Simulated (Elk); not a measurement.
## CeSb: spin-resolved bands and density of states

Wanted: the exchange-split electronic structure of CeSb.

Main program and level: Elk 11.2.3 (patched build); PBE; all-electron APW+lo, Dirac cores, scalar-relativistic bands.

The database entry behind the starting cell differs from later determinations by our own check (about 0.3 % short), so it need not match the best structure at ambient conditions.

**1. Set-up**

It takes space group Fm-3m (No. 225, cubic). Conventional cell: a = 6.399 Å, b = 6.399 Å, c = 6.399 Å, α = 90.00°, β = 90.00°, γ = 90.00°. Ce has 6 Sb at 3.20 Å nearest. Nearest to Sb lie 6 Ce at 3.20 Å. Farther neighbours are not listed.

**2. Ground-state run**

Bands and densities of states are read from a converged potential, so the magnetic state comes first.

This is the lowest of the starts that converged (ferro +).

The last three numbers of an atom's line are a seed field in its sphere. It points against the wanted moment and shrinks by the factor reducebf each loop.

Contents of elk.in:

```
tasks
  0
  33
  73

xctype
  20

reducebf
  0.6

epsengy
  1e-05

maxscl
  100

rgkmax
  7.0

nempty
  12

swidth
  0.003

lmaxi
  3

spinpol
  .true.

sppath
  './'

avec
  0.00000000000 6.04617873574 6.04617873574
  6.04617873574 0.00000000000 6.04617873574
  6.04617873574 6.04617873574 0.00000000000

atoms
  2
  'Ce.in'
  1
  0.0000000000 0.0000000000 0.0000000000   0.000000 0.000000 -0.150000
  'Sb.in'
  1
  0.5000000000 0.5000000000 0.5000000000   0.000000 0.000000 0.000000

ngridk
  8 8 8

plot3d
  0 0 0
  1 0 0
  0 1 0
  0 0 1
  23 23 23
```

Started as:

```sh
$ OMP_NUM_THREADS=2 elk
```

Numbers of over 12 decimals in the logs are rounded to 6 here.

Output:

```text
Warning(gndstate): core states of species 1 leak from the muffin-tin :   0.1310174621E-03
Warning(gndstate): core states of species 2 leak from the muffin-tin :   0.7980797148E-03

--- INFO.OUT ---
┌─────────────────────────┐
│ Elk code version 11.2.3 │
└─────────────────────────┘

All units are atomic (Hartree, Bohr, etc.)

┌─────────────────────────────────────────────────┐
│ Ground-state run starting from atomic densities │
└─────────────────────────────────────────────────┘

Lattice vectors :
   0.000000000       6.046178736       6.046178736
   6.046178736       0.000000000       6.046178736
   6.046178736       6.046178736       0.000000000

Species : 1 (Ce)
 parameters loaded from : Ce.in
 name : cerium
 nuclear charge    :   -58.00000000
 electronic charge :    58.00000000
 atomic mass :    255415.8431
 muffin-tin radius :    2.800000000
 number of radial points in muffin-tin :   1393
 inner part over the whole radius :   0.9900370278E-02
 number on inner part of muffin-tin    :    996
 approximate nuclear radius :   0.9281611070E-04
 number of mesh points to nuclear radius :    506
 atomic positions (lattice), magnetic fields (Cartesian) :
  1 :   0.00000000  0.00000000  0.00000000    0.00000000  0.00000000 -0.15000000

Species : 2 (Sb)
 parameters loaded from : Sb.in
 name : antimony
 nuclear charge    :   -51.00000000
 electronic charge :    51.00000000
 atomic mass :    221954.9021
 muffin-tin radius :    2.600000000
 number of radial points in muffin-tin :   1193
 inner part over the whole radius :   0.9886087340E-02
 number on inner part of muffin-tin    :    850
 approximate nuclear radius :   0.8886795689E-04
 number of mesh points to nuclear radius :    429
 atomic positions (lattice), magnetic fields (Cartesian) :
  1 :   0.50000000  0.50000000  0.50000000    0.00000000  0.00000000  0.00000000

Total number of atoms per unit cell :    2
Total muffin-tin volume :    165.5744992
 ratio of muffin-tin to unit cell volume :   0.3745592355

Spin treatment :
 spin-polarised
 global magnetic field (Cartesian) :    0.000000000       0.000000000       0.000000000
 collinear magnetisation in z-direction

Number of Bravais lattice symmetries :   48
Number of crystal symmetries         :   48
Crystal has inversion symmetry
Real symmetric eigensolver will be used

k-point grid :      8     8     8
k-point offset :    0.000000000       0.000000000       0.000000000
k-point set is reduced with full crystal symmetry group
Total number of k-points :       29

Muffin-tin radius times maximum |G+k| :    7.000000000
 using average radius
Maximum |G+k| for APW functions       :    2.592592593
Maximum (1/2)|G+k|²                   :    3.360768176
Maximum |G| for potential and density :    12.00000000
Constant for pseudocharge density :    8
 order of it for each species :   15  15
 order of it for pair densities of each species (exact exchange by exxq0 0: 15) :   10   9
Radial integration step length :    1

G-vector grid sizes :     35    35    35
Number of G-vectors :    12939

Maximum angular momentum used for
 APW functions            :    8
 outer part of muffin-tin :    6
 inner part of muffin-tin :    3

Number of empty states         :     24
Total number of valence states :     76
Total number of core states    :     82

Third-order local-orbitals added for an l without core states : T
Total number of local-orbitals :     42

Exchange-correlation functional :     20     0     0
 Perdew-Burke-Ernzerhof, Phys. Rev. Lett. 77, 3865 (1996)
 gradient requirement :    1
 generalised gradient approximation (GGA)

Smearing type :    3
 Fermi-Dirac
Smearing width :   0.3000000000E-02
Effective electronic temperature (K) :    947.3250744

Mixing type :    3
 Broyden mixing, J. Phys. A: Math. Gen. 17, L317 (1984)

Kohn-Sham potential initialised from atomic data

┌──────────────────────────────┐
│ Self-consistent loop started │
└──────────────────────────────┘

┌─────────────────┐
│ Loop number : 1 │
└─────────────────┘

Energies :
 Fermi                       :     0.194354
 sum of occupied eigenvalues :     -9399.1097082044
 electron kinetic            :      16334.042295103
 core electron kinetic       :      16132.608567120
 Coulomb                     :     -31303.244690219
 Coulomb potential           :     -25280.156261429
 nuclear-nuclear             :     -1397.3934403355
 electron-nuclear            :     -34557.031392627
 Hartree                     :      4651.1801427438
 Madelung                    :     -18663.166559504
 xc potential                :     -452.98980391637
 xc effective B-field        :    -0.71422687847946E-03
 external B-field            :      0.000000
 exchange                    :     -373.81868302929
 correlation                 :     -5.956988
 electron entropic           :    -0.82339968260763E-03
 total energy                :     -15348.978889076
 (external B-field energy excluded from total)

Density of states at Fermi energy :    27.17619313
 (states/Hartree/unit cell)

Estimated indirect band gap :   0.6711212399E-03
 from k-point 23 to k-point 3
Estimated direct band gap   :   0.5381422812E-02
 at k-point 12

Charges :
 core                        :    82.00000000
 valence                     :    27.00000000
 interstitial                :    4.874028019
 muffin-tins (core leakage)
  species : 1 (Ce)
   atom 1                    :    54.53741938     (  0.1816557217E-03)
  species : 2 (Sb)
   atom 1                    :    49.58855260     (  0.8164904964E-03)
 total in muffin-tins        :    104.1259720
 total calculated charge     :    108.9990296
 total charge                :    109.0000000
 error                       :   0.9704480200E-03

Moments :
 interstitial                :   0.1047584025
 muffin-tins
  species : 1 (Ce)
   atom 1                    :   0.1727702532
  species : 2 (Sb)
   atom 1                    :  -0.2821125690E-01
 total in muffin-tins        :   0.1445589963
 total moment                :   0.2493173988

[... earlier loops left out ...]

┌──────────────────┐
│ Loop number : 26 │
└──────────────────┘

Energies :
 Fermi                       :     0.249569
 sum of occupied eigenvalues :     -9399.8514845052
 electron kinetic            :      16352.750116121
 core electron kinetic       :      16136.042726914
 Coulomb                     :     -31320.754900317
 Coulomb potential           :     -25255.021864088
 nuclear-nuclear             :     -1397.3934403355
 electron-nuclear            :     -34617.630141517
 Hartree                     :      4694.2686815353
 Madelung                    :     -18693.243968273
 xc potential                :     -497.57195235444
 xc effective B-field        :    -0.77841836959743E-02
 external B-field            :      0.000000
 exchange                    :     -375.10218290560
 correlation                 :     -5.969898
 electron entropic           :    -0.62351376471082E-02
 total energy                :     -15349.083099923
 (external B-field energy excluded from total)

Density of states at Fermi energy :    199.2919909
 (states/Hartree/unit cell)

Estimated indirect band gap :   0.1088780598E-02
 from k-point 15 to k-point 8
Estimated direct band gap   :   0.6733368509E-02
 at k-point 15

Charges :
 core                        :    82.00000000
 valence                     :    27.00000000
 interstitial                :    4.226214882
 muffin-tins (core leakage)
  species : 1 (Ce)
   atom 1                    :    55.59959007     (  0.1310174621E-03)
  species : 2 (Sb)
   atom 1                    :    49.17419505     (  0.7980797148E-03)
 total in muffin-tins        :    104.7737851
 total calculated charge     :    108.9991370
 total charge                :    109.0000000
 error                       :   0.8629971998E-03

Moments :
 interstitial                :   0.7093055657E-01
 muffin-tins
  species : 1 (Ce)
   atom 1                    :   0.7987940905
  species : 2 (Sb)
   atom 1                    :  -0.3335239172E-01
 total in muffin-tins        :   0.7654416988
 total moment                :   0.8363722553

┌──────────────────────────────┐
│ Self-consistent loop stopped │
└──────────────────────────────┘

Warning : core states of species 1 leak from the muffin-tin :   0.1310174621E-03

Warning : core states of species 2 leak from the muffin-tin :   0.7980797148E-03

Wrote STATE.OUT
```

Run time: 2.1 min. Hardware: 2 threads of Arm Neoverse V1, shared host; peak memory 0.24 GiB; 4.2 min of CPU time.

This step gave:

```yaml
density_of_states_at_the_fermi_level: 7.324 states/eV/cell
moment_between_the_spheres: 0.07093 μB
magnetization: 0.8364 μB
final_state: ferromagnetic
largest_moment: 0.7988 μB
```

**3. Levels along a path and on the mesh**

The potential is kept. Point names follow a standard table for this cell's lattice and can differ from other conventions. The density of states is interpolated from the levels on the mesh (so its value at the Fermi level can differ from the smeared one of the ground-state run), and the bands are solved anew along a path of special points.

elk.in: that of step 2 with these lines changed.

```diff
@@ -1,5 +1,5 @@
 tasks
-  0
-  33
-  73
+  10
+  20
+  15
 
@@ -44,3 +44,3 @@
   1
-  0.0000000000 0.0000000000 0.0000000000   0.000000 0.000000 -0.150000
+  0.0000000000 0.0000000000 0.0000000000   0.000000 0.000000 -0.000150
   'Sb.in'
@@ -52,7 +52,14 @@
 
-plot3d
-  0 0 0
-  1 0 0
-  0 1 0
-  0 0 1
-  23 23 23
+wplot
+  300 60 1
+  -0.35000 0.25000
+
+plot1d
+  7 84
+  0.00000000 0.00000000 0.00000000
+  0.50000000 0.00000000 0.50000000
+  0.62500000 0.25000000 0.62500000
+  0.37500000 0.37500000 0.75000000
+  0.00000000 0.00000000 0.00000000
+  0.50000000 0.50000000 0.50000000
+  0.50000000 0.25000000 0.75000000
```

Started as:

```sh
$ OMP_NUM_THREADS=2 elk
```

Output:

```text
┌─────────────────────────────────┐
│ Elk code version 11.2.3 started │
└─────────────────────────────────┘

Info(readinput): the functional depends on the density's gradient
 muffin-tin radial points multiplied by    2.00000
 (not where nrmtscf is given)

┌───────────────────┐
│ Current task : 10 │
└───────────────────┘

Info(writedos):
 Total density of states written to TDOS.OUT

 Partial density of states written to PDOS_Sss_Aaaaa.OUT
 for all species and atoms

 Spin-quantisation axis :    0.000000000       0.000000000       1.000000000

 Eigenvalues of a random matrix symmetrised with the site
 symmetries in the Yₗₘ basis written to ELMIREP.OUT for all
 species and atoms. Degenerate eigenvalues correspond to
 irreducible representations of each site symmetry group

 Interstitial density of states written to IDOS.OUT

 Fermi energy is at zero in plots

 DOS units are states/Hartree/unit cell

┌───────────────────┐
│ Current task : 20 │
└───────────────────┘

Info(bandstr):
 Band structure plot written to BAND.OUT

 Fermi energy is at zero in plot

 Vertex location lines written to BANDLINES.OUT

┌───────────────────┐
│ Current task : 15 │
└───────────────────┘

Info(writelsj):
 muffin-tin L, S and J expectation values written to LSJ.OUT

┌──────────────────┐
│ Elk code stopped │
└──────────────────┘
```

The job ended after 70 s (2 threads; peak memory 0.22 GiB).

Electronic bands along the path, in eV, zero at the Fermi level; # counts the bands kept:

| point | up #5 | up #6 | up #7 | up #8 | down #2 | down #3 | down #4 | down #5 |
| --- | --- | --- | --- | --- | --- | --- | --- | --- |
| Γ | 0.05 | 0.27 | 0.28 | 0.28 | -0.43 | -0.43 | -0.42 | 0.59 |
| halfway | -0.26 | 0.19 | 0.19 | 0.21 | -2.51 | -0.79 | -0.78 | -0.03 |
| X | -0.72 | 0.19 | 0.20 | 0.22 | -1.94 | -0.76 | -0.76 | -0.56 |
| 0.57 of the way | -0.29 | 0.18 | 0.18 | 0.22 | -1.94 | -1.54 | -1.03 | -0.04 |
| U | -0.04 | 0.16 | 0.17 | 0.20 | -2.26 | -1.91 | -1.40 | 0.33 |
| 0.45 of the way | 0.08 | 0.11 | 0.18 | 0.20 | -2.53 | -1.82 | -1.70 | 0.54 |
| K | -0.04 | 0.16 | 0.18 | 0.20 | -2.26 | -1.91 | -1.40 | 0.33 |
| 0.47 of the way | 0.03 | 0.16 | 0.16 | 0.24 | -2.73 | -1.74 | -1.35 | 0.51 |
| Γ | 0.05 | 0.27 | 0.28 | 0.28 | -0.43 | -0.43 | -0.42 | 0.59 |
| 0.47 of the way | 0.01 | 0.18 | 0.18 | 0.28 | -2.07 | -1.29 | -1.29 | 0.47 |
| L | 0.04 | 0.13 | 0.13 | 0.22 | -3.68 | -2.01 | -2.01 | 0.53 |
| 0.46 of the way | 0.07 | 0.13 | 0.16 | 0.21 | -3.16 | -1.90 | -1.81 | 0.55 |
| W | 0.11 | 0.12 | 0.21 | 0.21 | -2.16 | -1.80 | -1.80 | 0.58 |

The density of states has structure finer than the step of the table below, so its rows give means over 0.5 eV, whole bins alone (the curve runs from -9.52 to 6.75 eV). Peaks (eV: height): up -1.85: 3.56, 0.22: 28.5; down -1.80: 3.53, 0.71: 22.6; Ce1 f up 0.22: 27.1; Ce1 f down 0.76: 21.4; Sb2 p up -2.67: 0.287, -1.85: 1.12.

Density of states against energy, zero at the Fermi level; means over each step; values in states/eV/cell:

| energy (eV) | up | down | Ce1 f up | Ce1 f down | Sb2 p up | Sb2 p down |
| --- | --- | --- | --- | --- | --- | --- |
| -9.0 | 0.249 | 0.257 | 3.8e-4 | 3.7e-4 | 4.7e-4 | 4.6e-4 |
| -8.5 | 1.60 | 1.60 | 0.00478 | 0.00459 | 0.00145 | 0.00145 |
| -8.0 | 0.140 | 0.128 | 7.3e-4 | 6.4e-4 | 1.2e-4 | 1.0e-4 |
| -7.5 | 0 | 0 | 0 | 0 | 0 | 0 |
| -7.0 | 0 | 0 | 0 | 0 | 0 | 0 |
| -6.5 | 0 | 0 | 0 | 0 | 0 | 0 |
| -6.0 | 0 | 0 | 0 | 0 | 0 | 0 |
| -5.5 | 0 | 0 | 0 | 0 | 0 | 0 |
| -5.0 | 0 | 0 | 0 | 0 | 0 | 0 |
| -4.5 | 0 | 0 | 0 | 0 | 0 | 0 |
| -4.0 | 1.9e-4 | 0 | 0 | 0 | 4.5e-5 | 1.6e-6 |
| -3.5 | 0.173 | 0.124 | 9.0e-4 | 4.7e-4 | 0.0451 | 0.0332 |
| -3.0 | 0.815 | 0.742 | 0.00935 | 0.00643 | 0.225 | 0.209 |
| -2.5 | 0.779 | 0.839 | 0.0147 | 0.0118 | 0.227 | 0.250 |
| -2.0 | 1.68 | 1.38 | 0.0381 | 0.0203 | 0.529 | 0.445 |
| -1.5 | 1.98 | 2.11 | 0.148 | 0.0907 | 0.608 | 0.685 |
| -1.0 | 0.568 | 0.747 | 0.123 | 0.0950 | 0.166 | 0.241 |
| -0.5 | 0.123 | 0.0650 | 0.0439 | 0.0153 | 0.00382 | 0.0167 |
| 0.0 | 8.90 | 0.343 | 8.13 | 0.129 | 0.0205 | 0.0113 |
| 0.5 | 4.97 | 8.10 | 4.50 | 7.26 | 0.0497 | 0.0246 |
| 1.0 | 0.471 | 5.59 | 0.183 | 5.16 | 0.0383 | 0.0327 |
| 1.5 | 0.717 | 0.778 | 0.138 | 0.319 | 0.0469 | 0.0447 |
| 2.0 | 1.01 | 0.927 | 0.103 | 0.178 | 0.0591 | 0.0494 |
| 2.5 | 1.23 | 0.987 | 0.0648 | 0.104 | 0.0584 | 0.0502 |
| 3.0 | 1.63 | 1.83 | 0.0512 | 0.0904 | 0.0802 | 0.0748 |
| 3.5 | 1.56 | 1.62 | 0.0330 | 0.0488 | 0.0974 | 0.0956 |
| 4.0 | 1.03 | 1.19 | 0.0263 | 0.0337 | 0.0963 | 0.0975 |
| 4.5 | 1.13 | 1.11 | 0.0301 | 0.0367 | 0.0718 | 0.0795 |
| 5.0 | 0.760 | 0.808 | 0.0178 | 0.0215 | 0.0501 | 0.0485 |
| 5.5 | 0.629 | 0.761 | 0.0141 | 0.0204 | 0.0571 | 0.0621 |
| 6.0 | 0.361 | 0.330 | 0.00542 | 0.00566 | 0.0371 | 0.0334 |

**4. Outcome**

| Property | Result |
| --- | --- |
| state | ferromagnetic |
| largest moment | 0.799 μB |

**Reading.** Right at the Fermi level (the table gives means over its steps) the density of states is 4.8 states/eV a cell for spin up and 0.29 for spin down. Within the window shown, the centres of the Ce1 f states of the two spins lie 0.52 eV apart, a rough measure of the splitting of the spins. The state is the lowest of the starts that converged. These are Kohn–Sham levels without spin–orbit coupling. Open f shells have many stationary orbital fillings, so the state need not be the lowest, and spin-only moments miss the orbital part. Without a U the functional spreads the 4f electrons too much, so the state and its energies are unreliable.

[Logs and program files are shortened in this print: banners, set-up blocks, solver, clock and traceback lines can be left out without a mark of their own.]

[Logs are printed without paths, hosts, clocks, repeated set-up lines and the standing remarks that a program may print on its own settings, such as how far it seeks lower states.]

[Hosts, paths, dates, database ids (printed as entryN), source tags and the programs' standing remarks are cut or masked in the printed files.]

[Where a cell is said to come from a database of computed structures, the database is the Materials Project.]
